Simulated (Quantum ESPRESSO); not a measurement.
# Grüneisen parameters and expansion of AgBr (Fm-3m)

Which modes of AgBr drive its thermal expansion?

What experiment has found for this phase:
- volume expansion coefficient 102.3 1e-6/K near room temperature (given in “Descriptors for thermal expansion in solids”, 2017, arXiv:1701.03966)

Main program and level: Quantum ESPRESSO 7.5; DFT LDA, scalar-relativistic, plane waves, GBRV ultrasoft pseudopotentials.

The database entry behind the starting cell differs from later determinations by our own check (about 0.6 % short of the room-temperature cell), so it need not match the best structure at ambient conditions.

## 1. Set-up

The structure is cubic, space group Fm-3m (No. 225). The conventional cell has a = 5.740 Å, b = 5.740 Å, c = 5.740 Å, α = 90.00°, β = 90.00°, γ = 90.00°. Nearest to Ag lie 6 Br at 2.87 Å. Nearest to Br lie 6 Ag at 2.87 Å. Farther neighbours and most contacts between anions are not listed.

## 2. Probe on a coarse mesh

Before spending time, one coarse run tells the gap and the pressure of the starting cell.

probe.in

```
 &control
    calculation='scf',
    prefix='x',
    outdir='./tmp',
    pseudo_dir='./pseudo',
    tprnfor=.true.,
    tstress=.true.,
    verbosity='high',
 /
 &system
    ibrav=0,
    nat=2,
    ntyp=2,
    ecutwfc=40.0,
    ecutrho=240.0,
    occupations='smearing',
    smearing='gaussian',
    degauss=0.01,
 /
 &electrons
    conv_thr=1.0d-07,
    mixing_beta=0.7,
    electron_maxstep=100,
 /
ATOMIC_SPECIES
 Ag    107.8682  Ag.upf
 Br     79.9040  Br.upf
CELL_PARAMETERS angstrom
     0.000000000    2.870150000    2.870150000
     2.870150000    0.000000000    2.870150000
     2.870150000    2.870150000    0.000000000
ATOMIC_POSITIONS crystal
 Ag     0.000000000   0.000000000   0.000000000
 Br     0.500000000   0.500000000   0.500000000
K_POINTS automatic
 6 6 6 0 0 0
```

Command:

```console
> OMP_NUM_THREADS=1 mpirun -n 8 pw.x -nk 8 -in probe.in > probe.out
```

The program printed:

```text
Program PWSCF v.7.5

     This program is part of the open-source Quantum ESPRESSO suite
     for quantum simulation of materials; please cite
         "P. Giannozzi et al., J. Phys.:Condens. Matter 21 395502 (2009);
         "P. Giannozzi et al., J. Phys.:Condens. Matter 29 465901 (2017);
         "P. Giannozzi et al., J. Chem. Phys. 152 154105 (2020);
     in publications or presentations arising from this work. More details at

     Message from routine setup:
     using ibrav=0 with symmetry is DISCOURAGED, use correct ibrav instead

     G-vector sticks info
     --------------------
     sticks:   dense  smooth     PW     G-vecs:    dense   smooth      PW
     Sum         967     649    199                19987    10969    1917

     Using Slab Decomposition

     bravais-lattice index     =            0
     lattice parameter (alat)  =       7.6704  a.u.
     unit-cell volume          =     319.1100 (a.u.)^3
     number of atoms/cell      =            2
     number of atomic types    =            2
     number of electrons       =        26.00
     number of Kohn-Sham states=           17
     kinetic-energy cutoff     =      40.0000  Ry
     charge density cutoff     =     240.0000  Ry
     scf convergence threshold =      1.0E-07
     mixing beta               =       0.7000
     number of iterations used =            8  plain     mixing
     Exchange-correlation=  SLA  PZ   NOGX NOGC
                           (   1   1   0   0   0   0   0)

     celldm(1)=   7.670408  celldm(2)=   0.000000  celldm(3)=   0.000000
     celldm(4)=   0.000000  celldm(5)=   0.000000  celldm(6)=   0.000000

     crystal axes: (cart. coord. in units of alat)
               a(1) = (   0.000000   0.707107   0.707107 )
               a(2) = (   0.707107   0.000000   0.707107 )
               a(3) = (   0.707107   0.707107   0.000000 )

     reciprocal axes: (cart. coord. in units 2 pi/alat)
               b(1) = ( -0.707107  0.707107  0.707107 )
               b(2) = (  0.707107 -0.707107  0.707107 )
               b(3) = (  0.707107  0.707107 -0.707107 )

     PseudoPot. # 1 for Ag read from file:
     ./pseudo/Ag.upf
     Pseudo is Ultrasoft + core correction, Zval = 19.0
     Using radial grid of  887 points,  6 beta functions with:
                l(1) =   0
                l(2) =   0
                l(3) =   1
                l(4) =   1
                l(5) =   2
                l(6) =   2
     Q(r) pseudized with  6 coefficients,  rinner =    1.300   1.300   1.300
                                                       1.300   1.300

     PseudoPot. # 2 for Br read from file:
     ./pseudo/Br.upf
     Pseudo is Ultrasoft + core correction, Zval =  7.0
     Using radial grid of  879 points,  6 beta functions with:
                l(1) =   0
                l(2) =   0
                l(3) =   1
                l(4) =   1
                l(5) =   2
                l(6) =   2
     Q(r) pseudized with  8 coefficients,  rinner =    1.100   1.100   1.100
                                                       1.100   1.100

     atomic species   valence    mass     pseudopotential
     Ag               19.00   107.86820     Ag( 1.00)
     Br                7.00    79.90400     Br( 1.00)

     48 Sym. Ops., with inversion, found

                                    s                        frac. trans.

      isym =  1     identity

 cryst.   s( 1) = (     1          0          0      )
                  (     0          1          0      )
                  (     0          0          1      )

 cart.    s( 1) = (  1.0000000 -0.0000000  0.0000000 )
                  ( -0.0000000  1.0000000  0.0000000 )
                  ( -0.0000000  0.0000000  1.0000000 )

      isym =  2     180 deg rotation - cart. axis [0,0,1]

 cryst.   s( 2) = (     0          1         -1      )
                  (     1          0         -1      )
                  (     0          0         -1      )

 cart.    s( 2) = ( -1.0000000  0.0000000  0.0000000 )
                  (  0.0000000 -1.0000000  0.0000000 )
                  (  0.0000000 -0.0000000  1.0000000 )

      isym =  3     180 deg rotation - cart. axis [0,1,0]

 cryst.   s( 3) = (     0         -1          1      )
                  (     0         -1          0      )
                  (     1         -1          0      )

 cart.    s( 3) = ( -1.0000000 -0.0000000 -0.0000000 )
                  (  0.0000000  1.0000000 -0.0000000 )
                  (  0.0000000  0.0000000 -1.0000000 )

      isym =  4     180 deg rotation - cart. axis [1,0,0]

 cryst.   s( 4) = (    -1          0          0      )
                  (    -1          0          1      )
                  (    -1          1          0      )

 cart.    s( 4) = (  1.0000000  0.0000000 -0.0000000 )
                  ( -0.0000000 -1.0000000 -0.0000000 )
                  ( -0.0000000 -0.0000000 -1.0000000 )

      isym =  5     180 deg rotation - cart. axis [1,1,0]

 cryst.   s( 5) = (    -1          0          1      )
[...]
cart.    s( 5) = ( -0.0000000  1.0000000 -0.0000000 )
[...]
isym =  6     180 deg rotation - cart. axis [1,-1,0]

 cryst.   s( 6) = (     0         -1          0      )
[...]
cart.    s( 6) = (  0.0000000 -1.0000000 -0.0000000 )
[...]
isym =  7      90 deg rotation - cart. axis [0,0,-1]

 cryst.   s( 7) = (     0          1          0      )
[...]
cart.    s( 7) = (  0.0000000  1.0000000  0.0000000 )
[...]
isym =  8      90 deg rotation - cart. axis [0,0,1]

 cryst.   s( 8) = (     1          0         -1      )
[...]
cart.    s( 8) = ( -0.0000000 -1.0000000  0.0000000 )
[...]
isym =  9     180 deg rotation - cart. axis [1,0,1]

 cryst.   s( 9) = (    -1          1          0      )
[...]
cart.    s( 9) = (  0.0000000  0.0000000  1.0000000 )
[...]
isym = 10     180 deg rotation - cart. axis [-1,0,1]

 cryst.   s(10) = (     0          0         -1      )
[...]
cart.    s(10) = ( -0.0000000  0.0000000 -1.0000000 )
[...]
isym = 11      90 deg rotation - cart. axis [0,1,0]

 cryst.   s(11) = (     0          0          1      )
[...]
cart.    s(11) = ( -0.0000000 -0.0000000  1.0000000 )
[...]
isym = 12      90 deg rotation - cart. axis [0,-1,0]

 cryst.   s(12) = (     1         -1          0      )
[...]
1.0000   1.0000   1.0000   1.0000   1.0000   0.0000   0.0000   0.0000
     0.0000

          k = 0.2357 0.2357-0.2357 (  1362 PWs)   bands (ev):

   -82.1255 -45.7111 -45.7101 -45.7101  -6.9304   3.0445   3.8673   3.8673
     5.2597   5.2597   5.5836   7.5025   7.5025  11.1372  14.3305  15.1635
    15.1635

     occupation numbers
     1.0000   1.0000   1.0000   1.0000   1.0000   1.0000   1.0000   1.0000
     1.0000   1.0000   1.0000   1.0000   1.0000   0.0000   0.0000   0.0000
     0.0000

          k =-0.3536-0.3536 0.3536 (  1380 PWs)   bands (ev):

   -82.1254 -45.7117 -45.7104 -45.7104  -6.8078   2.5129   3.6557   3.6557
     5.3422   5.3422   5.6837   7.8800   7.8800  11.3698  14.2491  14.4611
    14.4611

     occupation numbers
     1.0000   1.0000   1.0000   1.0000   1.0000   1.0000   1.0000   1.0000
     1.0000   1.0000   1.0000   0.9920   0.9920   0.0000   0.0000   0.0000
     0.0000

          k = 0.2357 0.0000-0.0000 (  1371 PWs)   bands (ev):

[...]
17.1254

     occupation numbers
[...]
0.0000

          k = 0.3536 0.1179-0.1179 (  1360 PWs)   bands (ev):

[...]
16.4408

     occupation numbers
[...]
0.0000

          k =-0.2357-0.4714 0.4714 (  1356 PWs)   bands (ev):

[...]
15.5906

     occupation numbers
[...]
0.0000

          k =-0.1179-0.3536 0.3536 (  1367 PWs)   bands (ev):

[...]
15.3001

     occupation numbers
[...]
0.0000

          k = 0.0000-0.2357 0.2357 (  1370 PWs)   bands (ev):

[...]
occupation numbers
[...]
k = 0.4714 0.0000-0.0000 (  1351 PWs)   bands (ev):

[...]
occupation numbers
[...]
k =-0.1179-0.5893 0.5893 (  1358 PWs)   bands (ev):

[...]
occupation numbers
[...]
k =-0.0000-0.4714 0.4714 (  1360 PWs)   bands (ev):

[...]
occupation numbers
[...]
k =-0.7071 0.0000 0.0000 (  1362 PWs)   bands (ev):

[...]
18.6851

     occupation numbers
[...]
0.0000

          k =-0.2357-0.4714 0.7071 (  1370 PWs)   bands (ev):

[...]
16.3506

     occupation numbers
[...]
0.0000

          k =-0.1179-0.3536 0.5893 (  1372 PWs)   bands (ev):

   -82.1254 -45.7114 -45.7107 -45.7105  -6.7619   3.2333   3.7968   3.8370
     5.2930   5.3615   5.6084   6.1543   6.8256  11.7687  13.6300  15.5387
    15.8733

     occupation numbers
     1.0000   1.0000   1.0000   1.0000   1.0000   1.0000   1.0000   1.0000
     1.0000   1.0000   1.0000   1.0000   1.0000   0.0000   0.0000   0.0000
     0.0000

          k =-0.7071 0.2357 0.0000 (  1368 PWs)   bands (ev):

   -82.1254 -45.7112 -45.7108 -45.7107  -6.7548   3.6764   3.8190   4.1417
     5.4467   5.4494   5.4614   5.5328   6.1831  10.6779  14.9988  15.8605
    15.9616

     occupation numbers
     1.0000   1.0000   1.0000   1.0000   1.0000   1.0000   1.0000   1.0000
     1.0000   1.0000   1.0000   1.0000   1.0000   0.0000   0.0000   0.0000
     0.0000

     the Fermi energy is     8.1117 ev

!    total energy              =    -342.29675396 Ry
     estimated scf accuracy    <          9.1E-09 Ry
     smearing contrib. (-TS)   =      -0.00002474 Ry
     internal energy E=F+TS    =    -342.29672922 Ry

     The total energy is F=E-TS. E is the sum of the following terms:
     one-electron contribution =    -192.81719488 Ry
     hartree contribution      =     104.98211189 Ry
     xc contribution           =     -54.44842453 Ry
     ewald contribution        =    -200.01322170 Ry

     convergence has been achieved in   8 iterations

     Forces acting on atoms (cartesian axes, Ry/au):

     atom    1 type  1   force =     0.00000000   -0.00000000   -0.00000000
     atom    2 type  2   force =    -0.00000000    0.00000000    0.00000000
     The non-local contrib.  to forces
     atom    1 type  1   force =     0.00000000   -0.00000000   -0.00000000
     atom    2 type  2   force =     0.00000000    0.00000000    0.00000000
     The ionic contribution  to forces
     atom    1 type  1   force =     0.00000000    0.00000000    0.00000000
     atom    2 type  2   force =     0.00000000   -0.00000000    0.00000000
     The local contribution  to forces
     atom    1 type  1   force =    -0.00000000   -0.00000000   -0.00000000
     atom    2 type  2   force =    -0.00000000   -0.00000000   -0.00000000
     The core correction contribution to forces
     atom    1 type  1   force =    -0.00000000   -0.00000000    0.00000000
     atom    2 type  2   force =    -0.00000000    0.00000000   -0.00000000
     The Hubbard contrib.    to forces
     atom    1 type  1   force =     0.00000000    0.00000000    0.00000000
     atom    2 type  2   force =     0.00000000    0.00000000    0.00000000
     The SCF correction term to forces
     atom    1 type  1   force =    -0.00000000    0.00000000    0.00000000
     atom    2 type  2   force =    -0.00000000    0.00000000   -0.00000000

     Total force =     0.000000     Total SCF correction =     0.000000

     Computing stress (Cartesian axis) and pressure

          total   stress  (Ry/bohr**3)                   (kbar)     P=      -48.59
  -0.00033034  -0.00000000  -0.00000000          -48.59       -0.00       -0.00
  -0.00000000  -0.00033034  -0.00000000           -0.00      -48.59       -0.00
  -0.00000000  -0.00000000  -0.00033034           -0.00       -0.00      -48.59

     kinetic stress (kbar)  23223.66      0.00     -0.00
                                0.00  23223.66      0.00
                                0.00      0.00  23223.66

     local   stress (kbar)  -4105.67     -0.00      0.00
                               -0.00  -4105.67     -0.00
                                0.00     -0.00  -4105.67

     nonloc. stress (kbar)    781.66      0.00     -0.00
                                0.00    781.66     -0.00
                               -0.00     -0.00    781.66

     hartree stress (kbar)  16131.74      0.00      0.00
                                0.00  16131.74      0.00
                                0.00      0.00  16131.74

     exc-cor stress (kbar)   4637.95      0.00      0.00
                                0.00   4637.95      0.00
                                0.00      0.00   4637.95

     corecor stress (kbar)  -9983.54     -0.00      0.00
                               -0.00  -9983.54     -0.00
                                0.00     -0.00  -9983.54

     ewald   stress (kbar) -30734.40      0.00      0.00
                                0.00 -30734.40      0.00
                                0.00      0.00 -30734.40

     hubbard stress (kbar)      0.00      0.00      0.00
                                0.00      0.00      0.00
                                0.00      0.00      0.00

     DFT-D   stress (kbar)      0.00      0.00      0.00
[...]
XDM     stress (kbar)      0.00      0.00      0.00
[...]
dft-nl  stress (kbar)      0.00      0.00      0.00
                                0.00      0.00      0.00
                                0.00      0.00      0.00

     TS-vdW  stress (kbar)      0.00      0.00      0.00
                                0.00      0.00      0.00
                                0.00      0.00      0.00

     MDB     stress (kbar)      0.00      0.00      0.00
                                0.00      0.00      0.00
                                0.00      0.00      0.00

     3D-RISM stress (kbar)      0.00      0.00      0.00
                                0.00      0.00      0.00
                                0.00      0.00      0.00

     Writing all to output data dir ./tmp/x.save/ :
     XML data file, charge density, pseudopotentials, collected wavefunctions

   JOB DONE.
```

Run time: 2.9 s. Hardware: 8 MPI ranks of AMD EPYC 7B13 (Zen 3), shared host.

Numbers from this step:

```
volume per atom   : 23.64 Å³
pressure          : -4.859 GPa
gap on the k-mesh : 0.3671 eV
```

The start is under -4.9 GPa at this level and looks like an insulator or semiconductor on this mesh.

(Continued in part 2 of 8.)

[Logs are printed without paths, hosts, clocks, repeated set-up lines and the standing remarks that a program may print on its own settings, such as how far it seeks lower states.]

[Hosts, paths, dates, database ids (printed as entryN), source tags and the programs' standing remarks are cut or masked in the printed files.]

[A step with changed settings may run another functional than the one named; its input shows which.]

[Of the runs on displaced cells, only some may be shown.]
